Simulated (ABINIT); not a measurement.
**KBr (Pm-3m): a self-consistent loop beyond G0W0, cycle by cycle**

Aim: iterate the self-energy on KBr (Pm-3m) and follow the gap from cycle to cycle.

Program: ABINIT 10.8.3. Level of theory: LDA and many-body steps on it, plane waves. Results are calculated unless marked as measured.

This is a report of a sequence of runs, with most program output left out.

**1. Set-up**

Symmetry: Pm-3m, No. 221, cubic system. Conventional cell: a = 4.043 Å, b = 4.043 Å, c = 4.043 Å, α = 90.00°, β = 90.00°, γ = 90.00°. Nearest to K lie 8 Br at 3.50 Å. Nearest to Br lie 8 K at 3.50 Å. Farther neighbours and most contacts between anions are not listed.

Structure file:

```cif
data_structure
_symmetry_space_group_name_H-M 'Pm-3m'
_symmetry_Int_Tables_number 221
_cell_length_a 4.0435
_cell_length_b 4.0435
_cell_length_c 4.0435
_cell_angle_alpha 90.000
_cell_angle_beta 90.000
_cell_angle_gamma 90.000
_cell_volume 66.11
loop_
_atom_site_label
_atom_site_type_symbol
_atom_site_symmetry_multiplicity
_atom_site_Wyckoff_symbol
_atom_site_fract_x
_atom_site_fract_y
_atom_site_fract_z
_atom_site_occupancy
K1 K 1 a 0.00000 0.00000 0.00000 1
Br1 Br 1 b 0.50000 0.50000 0.50000 1
```

The cell and positions are those that the Materials Project relaxed with its own functionals (PBE, PBE+U or r2SCAN), kept fixed. This is not the form that KBr usually takes at ambient conditions.

**2. Empty states on the mesh, 2×2×2 mesh, 39 bands**

This step: ABINIT 10.8.3; DFT, LDA, plane waves, norm-conserving pseudopotentials.

The sums over transitions need many empty states on a uniform mesh; this step solves for them.

Contents of run.abi:

```
acell 3*1.0 Angstrom
rprim 
  4.043499000000 0.000000000000 0.000000000000
  0.000000000000 4.043499000000 0.000000000000
  0.000000000000 0.000000000000 4.043499000000
ntypat 2
znucl 19 35
natom 2
typat 1 2
xred 
  0.000000000000 0.000000000000 0.000000000000
  0.500000000000 0.500000000000 0.500000000000
pp_dirpath "pseudos"
pseudos "K.upf, Br.upf"
ecut 32
ngkpt 2 2 2
nshiftk 1
shiftk 0 0 0
kptopt 1
chksymbreak 0
iscf -2
irdden 1
istwfk *1
nband 39
nbdbuf 4
tolwfr 1e-09
nstep 60
prtvol 0
indata_prefix "in"
outdata_prefix "out"
tmpdata_prefix "tmp"
```

The run is started by

```sh
> OMP_NUM_THREADS=1 mpirun -n 4 abinit run.abi > log
```

Run time: 5.2 s. Hardware: 4 MPI ranks of Arm Neoverse V1, shared host; peak memory 0.25 GiB; 20 s of CPU time.

Numbers from this step:

```yaml
gap: 3.473 eV
k_of_the_valence_top: 0.5, 0.5, 0
k_of_the_conduction_bottom: 0, 0, 0
least_direct_gap: 3.741 eV
k_points_computed: 4
lowest_point_of_the_top_converged_band_above_the_valence_top: 25.32 eV
```

On this mesh the gap is 3.473 eV.

The density comes from a self-consistent run that is not shown.

**3. Screening, 2×2×2 mesh, 35 bands, screening to 87.1 eV**

The RPA dielectric matrix is built and inverted for each q.

This step: RPA screening on LDA, plane waves, norm-conserving pseudopotentials.

Changes to run.abi since step 2:

```diff
@@ -20,10 +20,11 @@
 chksymbreak 0
-iscf -2
-irdden 1
 istwfk *1
-nband 39
-nbdbuf 4
-tolwfr 1e-09
-nstep 60
-prtvol 0
+occopt 1
+irdwfk 1
+optdriver 3
+nband 35
+ecuteps 3.2
+inclvkb 2
+awtr 1
+symchi 1
 indata_prefix "in"
```

Elapsed: 2.8 s, on 4 MPI ranks; peak memory 0.1 GiB.

This step gave:

```yaml
eps_infinity_with_local_fields_on_this_mesh_along_the_program_s_q_direction: 3.760
the_same_without_local_fields: 4.412
plasma_frequency: 18.27 eV
plane_waves_in_the_screening_matrix: 123
```

Local fields lower ε∞ by 15 %. On a Γ-centred mesh this coarse the value itself is usually too large, while a short band sum pulls it down.

**4. G0W0**

The self-energy is evaluated for the states that the input lists, and the levels follow from it, in one-shot runs by the linearised quasiparticle equation.

This step: G0W0 on LDA, plane waves, norm-conserving pseudopotentials.

Changes to run.abi since step 3:

```diff
@@ -23,8 +23,17 @@
 irdwfk 1
-optdriver 3
+optdriver 4
 nband 35
+gwcalctyp 0
+ecutsigx 32
+symsigma 1
+nkptgw 2
+kptgw 
+  0.5000000000 0.5000000000 0.0000000000
+  0.0000000000 0.0000000000 0.0000000000
+bdgw 
+  6 10
+  6 11
 ecuteps 3.2
-inclvkb 2
-awtr 1
-symchi 1
+irdscr 1
+ppmodel 1
 indata_prefix "in"
```

It took 3 s on 4 MPI ranks; peak memory 0.13 GiB; 12 s of CPU time.

This step gave:

- G0W0 gap on the points computed: 5.693 eV
- starting gap on the mesh: 3.473 eV
- k of the valence top: 0.5, 0.5, 0
- k of the conduction bottom: 0, 0, 0
- Z at the valence top: 0.812
- Z at the conduction bottom: 0.848
- least direct G0W0 gap on the computed points: 5.995 eV

The gap on the mesh goes from 3.47 eV to 5.69 eV, a correction of +2.22 eV.

**5. Self-consistent COHSEX, cycle 1**

This step: self-consistent COHSEX on LDA, plane waves, norm-conserving pseudopotentials.

Changes to run.abi since step 4:

```diff
@@ -25,15 +25,18 @@
 nband 35
-gwcalctyp 0
+gwcalctyp 27
 ecutsigx 32
-symsigma 1
-nkptgw 2
+symsigma 0
+nkptgw 4
 kptgw 
+  0.0000000000 0.0000000000 0.0000000000
+  0.5000000000 0.0000000000 0.0000000000
   0.5000000000 0.5000000000 0.0000000000
-  0.0000000000 0.0000000000 0.0000000000
+  0.5000000000 0.5000000000 0.5000000000
 bdgw 
-  6 10
-  6 11
+  1 14
+  1 14
+  1 14
+  1 14
 ecuteps 3.2
 irdscr 1
-ppmodel 1
 indata_prefix "in"
```

Wall time 4 s (4 MPI ranks); peak memory 0.66 GiB; 16 s of CPU time.

Numbers from this step:

| Quantity | Value |
| --- | --- |
| quasiparticle gap on the mesh | 6.823 eV |
| gap of the density functional on the mesh | 3.473 eV |
| k of the valence top | 0.5, 0.5, 0 |
| k of the conduction bottom | 0, 0, 0 |
| Z at the valence top | 1 |
| Z at the conduction bottom | 1 |
| least direct quasiparticle gap on the computed points | 7.105 eV |

Against G0W0 in ABINIT (2×2×2 mesh, 35 bands, screening to 87.1 eV, Godby-Needs plasmon pole), the gap moves by +1.130 eV.

**6. Screening, 2×2×2 mesh, 35 bands, screening to 87.1 eV**

This step: RPA screening on LDA, plane waves, norm-conserving pseudopotentials.

Changes to run.abi since step 5:

```diff
@@ -23,20 +23,15 @@
 irdwfk 1
-optdriver 4
+optdriver 3
 nband 35
+ecuteps 3.2
+inclvkb 2
+awtr 1
+symchi 1
 gwcalctyp 27
-ecutsigx 32
-symsigma 0
-nkptgw 4
-kptgw 
-  0.0000000000 0.0000000000 0.0000000000
-  0.5000000000 0.0000000000 0.0000000000
-  0.5000000000 0.5000000000 0.0000000000
-  0.5000000000 0.5000000000 0.5000000000
-bdgw 
-  1 14
-  1 14
-  1 14
-  1 14
-ecuteps 3.2
-irdscr 1
+nfreqre 1
+nfreqim 0
+mbpt_sciss 3.469 eV
+nqptdm 1
+qptdm 
+  0 0 0
 indata_prefix "in"
```

Elapsed: 2.6 s, on 4 MPI ranks; peak memory 0.1 GiB.

This step gave:

- ε∞ with local fields, on this mesh, along the program's q direction: 2.856
- the same without local fields: 3.235
- plasma frequency: 18.27 eV
- plane waves in the screening matrix: 123

This screening uses the functional's bands under a rigid shift, the mean opening of the cycle before.

**7. Screening, 2×2×2 mesh, 35 bands, screening to 87.1 eV**

This step: RPA screening on LDA from quasiparticle energies and orbitals, plane waves, norm-conserving pseudopotentials.

Changes to run.abi since step 6:

```diff
@@ -32,6 +32,8 @@
 nfreqim 0
-mbpt_sciss 3.469 eV
-nqptdm 1
+irdqps 1
+nqptdm 3
 qptdm 
-  0 0 0
+  0.5000000000 0.0000000000 0.0000000000
+  0.5000000000 0.5000000000 0.0000000000
+  0.5000000000 0.5000000000 0.5000000000
 indata_prefix "in"
```

Contents of mrgscr.stdin:

```
2
merged
q0_SCR
out_SCR
1
```

The run is started by

```sh
> OMP_NUM_THREADS=1 mpirun -n 4 abinit run.abi > log; mrgscr < mrgscr.stdin
```

Elapsed: 2.5 s, on 4 MPI ranks; peak memory 0.1 GiB.

Numbers from this step:

| Property | Result |
| --- | --- |
| plasma frequency | 18.27 eV |
| plane waves in the screening matrix | 123 |

This screening reads the quasiparticle levels of the cycle before.

**8. Self-consistent COHSEX, cycle 2**

The corrected levels of the last cycle go back in.

This step: self-consistent COHSEX on LDA, plane waves, norm-conserving pseudopotentials.

Changes to run.abi since step 7:

```diff
@@ -23,14 +23,10 @@
 irdwfk 1
-optdriver 3
+optdriver 4
 nband 35
-ecuteps 3.2
-inclvkb 2
-awtr 1
-symchi 1
 gwcalctyp 27
-nfreqre 1
-nfreqim 0
-irdqps 1
-nqptdm 3
-qptdm 
+ecutsigx 32
+symsigma 0
+nkptgw 4
+kptgw 
+  0.0000000000 0.0000000000 0.0000000000
   0.5000000000 0.0000000000 0.0000000000
@@ -38,2 +34,10 @@
   0.5000000000 0.5000000000 0.5000000000
+bdgw 
+  1 14
+  1 14
+  1 14
+  1 14
+ecuteps 3.2
+irdscr 1
+irdqps 1
 indata_prefix "in"
```

The run is started by

```sh
> OMP_NUM_THREADS=1 mpirun -n 4 abinit run.abi > log
```

The job ended after 4 s (4 MPI ranks; peak memory 0.66 GiB; 16 s of CPU time).

This step gave:

```yaml
quasiparticle_gap_on_the_mesh: 7.304 eV
gap_of_the_density_functional_on_the_mesh: 3.473 eV
k_of_the_valence_top: 0.5, 0.5, 0
k_of_the_conduction_bottom: 0, 0, 0
least_direct_quasiparticle_gap_on_the_computed_points: 7.595 eV
```

Against the cycle before, the gap moves by +0.481 eV.

**9. Screening, 2×2×2 mesh, 35 bands, screening to 87.1 eV**

This step: RPA screening on LDA, plane waves, norm-conserving pseudopotentials.

Changes to run.abi since step 8:

```diff
@@ -23,21 +23,15 @@
 irdwfk 1
-optdriver 4
+optdriver 3
 nband 35
+ecuteps 3.2
+inclvkb 2
+awtr 1
+symchi 1
 gwcalctyp 27
-ecutsigx 32
-symsigma 0
-nkptgw 4
-kptgw 
-  0.0000000000 0.0000000000 0.0000000000
-  0.5000000000 0.0000000000 0.0000000000
-  0.5000000000 0.5000000000 0.0000000000
-  0.5000000000 0.5000000000 0.5000000000
-bdgw 
-  1 14
-  1 14
-  1 14
-  1 14
-ecuteps 3.2
-irdscr 1
-irdqps 1
+nfreqre 1
+nfreqim 0
+mbpt_sciss 3.951 eV
+nqptdm 1
+qptdm 
+  0 0 0
 indata_prefix "in"
```

The job ended after 2.6 s (4 MPI ranks; peak memory 0.1 GiB).

Numbers from this step:

```yaml
eps_infinity_with_local_fields_on_this_mesh_along_the_program_s_q_direction: 2.780
the_same_without_local_fields: 3.138
plasma_frequency: 18.27 eV
plane_waves_in_the_screening_matrix: 123
```

This screening uses the functional's bands under a rigid shift, the mean opening of the cycle before.

**10. Screening, 2×2×2 mesh, 35 bands, screening to 87.1 eV**

This step: RPA screening on LDA from quasiparticle energies and orbitals, plane waves, norm-conserving pseudopotentials.

Changes to run.abi since step 9:

```diff
@@ -32,6 +32,8 @@
 nfreqim 0
-mbpt_sciss 3.951 eV
-nqptdm 1
+irdqps 1
+nqptdm 3
 qptdm 
-  0 0 0
+  0.5000000000 0.0000000000 0.0000000000
+  0.5000000000 0.5000000000 0.0000000000
+  0.5000000000 0.5000000000 0.5000000000
 indata_prefix "in"
```

mrgscr.stdin is that of step 7.

The run is started by

```sh
> OMP_NUM_THREADS=1 mpirun -n 4 abinit run.abi > log; mrgscr < mrgscr.stdin
```

The job ended after 2.4 s (4 MPI ranks; peak memory 0.1 GiB).

Numbers from this step:

* plasma frequency: 18.27 eV
* plane waves in the screening matrix: 123

This screening reads the quasiparticle levels of the cycle before.

**11. Self-consistent COHSEX, cycle 3**

This step: self-consistent COHSEX on LDA, plane waves, norm-conserving pseudopotentials.

Changes to run.abi since step 10:

```diff
@@ -23,14 +23,10 @@
 irdwfk 1
-optdriver 3
+optdriver 4
 nband 35
-ecuteps 3.2
-inclvkb 2
-awtr 1
-symchi 1
 gwcalctyp 27
-nfreqre 1
-nfreqim 0
-irdqps 1
-nqptdm 3
-qptdm 
+ecutsigx 32
+symsigma 0
+nkptgw 4
+kptgw 
+  0.0000000000 0.0000000000 0.0000000000
   0.5000000000 0.0000000000 0.0000000000
@@ -38,2 +34,10 @@
   0.5000000000 0.5000000000 0.5000000000
+bdgw 
+  1 14
+  1 14
+  1 14
+  1 14
+ecuteps 3.2
+irdscr 1
+irdqps 1
 indata_prefix "in"
```

The run is started by

```sh
> OMP_NUM_THREADS=1 mpirun -n 4 abinit run.abi > log
```

Elapsed: 4.1 s, on 4 MPI ranks; peak memory 0.66 GiB; 16 s of CPU time.

This step gave:

| Property | Result |
| --- | --- |
| quasiparticle gap on the mesh | 7.391 eV |
| gap of the density functional on the mesh | 3.473 eV |
| k of the valence top | 0.5, 0.5, 0 |
| k of the conduction bottom | 0, 0, 0 |
| least direct quasiparticle gap on the computed points | 7.681 eV |

Against the cycle before, the gap moves by +0.087 eV.

**12. Screening, 2×2×2 mesh, 35 bands, screening to 87.1 eV**

This step: RPA screening on LDA, plane waves, norm-conserving pseudopotentials.

Changes to run.abi since step 11:

```diff
@@ -23,21 +23,15 @@
 irdwfk 1
-optdriver 4
+optdriver 3
 nband 35
+ecuteps 3.2
+inclvkb 2
+awtr 1
+symchi 1
 gwcalctyp 27
-ecutsigx 32
-symsigma 0
-nkptgw 4
-kptgw 
-  0.0000000000 0.0000000000 0.0000000000
-  0.5000000000 0.0000000000 0.0000000000
-  0.5000000000 0.5000000000 0.0000000000
-  0.5000000000 0.5000000000 0.5000000000
-bdgw 
-  1 14
-  1 14
-  1 14
-  1 14
-ecuteps 3.2
-irdscr 1
-irdqps 1
+nfreqre 1
+nfreqim 0
+mbpt_sciss 4.036 eV
+nqptdm 1
+qptdm 
+  0 0 0
 indata_prefix "in"
```

It took 2.7 s on 4 MPI ranks; peak memory 0.1 GiB.

This step gave:

```
ε∞ with local fields, on this mesh, along the program's q direction : 2.768
the same without local fields                                       : 3.122
plasma frequency                                                    : 18.27 eV
plane waves in the screening matrix                                 : 123
```

This screening uses the functional's bands under a rigid shift, the mean opening of the cycle before.

**13. Screening, 2×2×2 mesh, 35 bands, screening to 87.1 eV**

This step: RPA screening on LDA from quasiparticle energies and orbitals, plane waves, norm-conserving pseudopotentials.

Changes to run.abi since step 12:

```diff
@@ -32,6 +32,8 @@
 nfreqim 0
-mbpt_sciss 4.036 eV
-nqptdm 1
+irdqps 1
+nqptdm 3
 qptdm 
-  0 0 0
+  0.5000000000 0.0000000000 0.0000000000
+  0.5000000000 0.5000000000 0.0000000000
+  0.5000000000 0.5000000000 0.5000000000
 indata_prefix "in"
```

mrgscr.stdin is that of step 10.

The run is started by

```sh
> OMP_NUM_THREADS=1 mpirun -n 4 abinit run.abi > log; mrgscr < mrgscr.stdin
```

Elapsed: 2.5 s, on 4 MPI ranks; peak memory 0.1 GiB.

Numbers from this step:

| Item | Value |
| --- | --- |
| plasma frequency | 18.27 eV |
| plane waves in the screening matrix | 123 |

This screening reads the quasiparticle levels of the cycle before.

**14. Self-consistent COHSEX, cycle 4**

This step: self-consistent COHSEX on LDA, plane waves, norm-conserving pseudopotentials.

Changes to run.abi since step 13:

```diff
@@ -23,14 +23,10 @@
 irdwfk 1
-optdriver 3
+optdriver 4
 nband 35
-ecuteps 3.2
-inclvkb 2
-awtr 1
-symchi 1
 gwcalctyp 27
-nfreqre 1
-nfreqim 0
-irdqps 1
-nqptdm 3
-qptdm 
+ecutsigx 32
+symsigma 0
+nkptgw 4
+kptgw 
+  0.0000000000 0.0000000000 0.0000000000
   0.5000000000 0.0000000000 0.0000000000
@@ -38,2 +34,10 @@
   0.5000000000 0.5000000000 0.5000000000
+bdgw 
+  1 14
+  1 14
+  1 14
+  1 14
+ecuteps 3.2
+irdscr 1
+irdqps 1
 indata_prefix "in"
```

The run is started by

```sh
> OMP_NUM_THREADS=1 mpirun -n 4 abinit run.abi > log
```

It took 4.2 s on 4 MPI ranks; peak memory 0.66 GiB; 17 s of CPU time.

This step gave:

- quasiparticle gap on the mesh: 7.397 eV
- gap of the density functional on the mesh: 3.473 eV
- k of the valence top: 0.5, 0.5, 0
- k of the conduction bottom: 0, 0, 0
- least direct quasiparticle gap on the computed points: 7.687 eV

Against the cycle before, the gap moves by +0.006 eV.

**15. Side by side**

Times are wall times on 4 MPI ranks of Arm Neoverse V1, shared host, good to a factor of about two. A run's time includes the screening step that it read.

```tsv
run	mesh	bands	screening cutoff (eV)	DFT gap (eV)	gap on the mesh (eV)	direct (eV)	ε∞ used	time
G0W0	2×2×2	35	87.1	3.473	5.693	5.995	3.76	5.8 s
self-consistent COHSEX, cycle 1	2×2×2	35	87.1	3.473	6.823	7.105	3.76	6.9 s
self-consistent COHSEX, cycle 2	2×2×2	35	87.1	3.473	7.304	7.595	2.86	9.1 s
self-consistent COHSEX, cycle 3	2×2×2	35	87.1	3.473	7.391	7.681	2.78	9.2 s
self-consistent COHSEX, cycle 4	2×2×2	35	87.1	3.473	7.397	7.687	2.77	9.4 s
```

**16. Outcome**

| Property | Result |
| --- | --- |
| G0W0 | 5.693 eV |
| self-consistent COHSEX, cycle 1 | 6.823 eV |
| self-consistent COHSEX, cycle 2 | 7.304 eV |
| self-consistent COHSEX, cycle 3 | 7.391 eV |
| self-consistent COHSEX, cycle 4 | 7.397 eV |
| known limits | not at the basis limit; no spin-orbit coupling; coarse k mesh |

Only the bands that the input lists are updated; the others, empty or deep, keep the functional's energies or take a rigid shift. Self-consistent COHSEX ends at 7.40 eV, +1.70 eV from G0W0, after 4 cycles that took 32 s beside the first screening; the last moved the gap by 0.006 eV. Bands and cutoff are finite, so the gap is not at the basis limit. The miss can reach some tenths of an eV and take either sign; the mesh is an error of its own. The 2×2×2 mesh is coarse for this cell, which bears on the long-range parts of exchange and screening. In the updated screening the q = 0 part is built from Kohn-Sham bands under a rigid shift, the other q from the quasiparticle levels. The many-body steps are scalar-relativistic: spin-orbit coupling is not in them.

[Paths, hosts, dates, memory and timing lines, banners, echoed tables and standing remarks are left out of the program output.]

[Logs are printed without paths, hosts, clocks, repeated set-up lines and the standing remarks that a program may print on its own settings, such as how far it seeks lower states.]

[Runs of the session that timed out or met a known fault of the program may be left out.]

[Hosts, paths, dates, database ids (printed as entryN), source tags and the programs' standing remarks are cut or masked in the printed files.]

[G0W0 gaps are taken among the corrected bands and points alone; a level outside them can change the order at an edge.]

[Where the unnamed code stands beside ABINIT at settings called matched, ABINIT's density can come from a denser mesh and the files from another edition; pairs whose starting gaps differed by over 0.03 eV were left out, so agreement reads better than it is.]
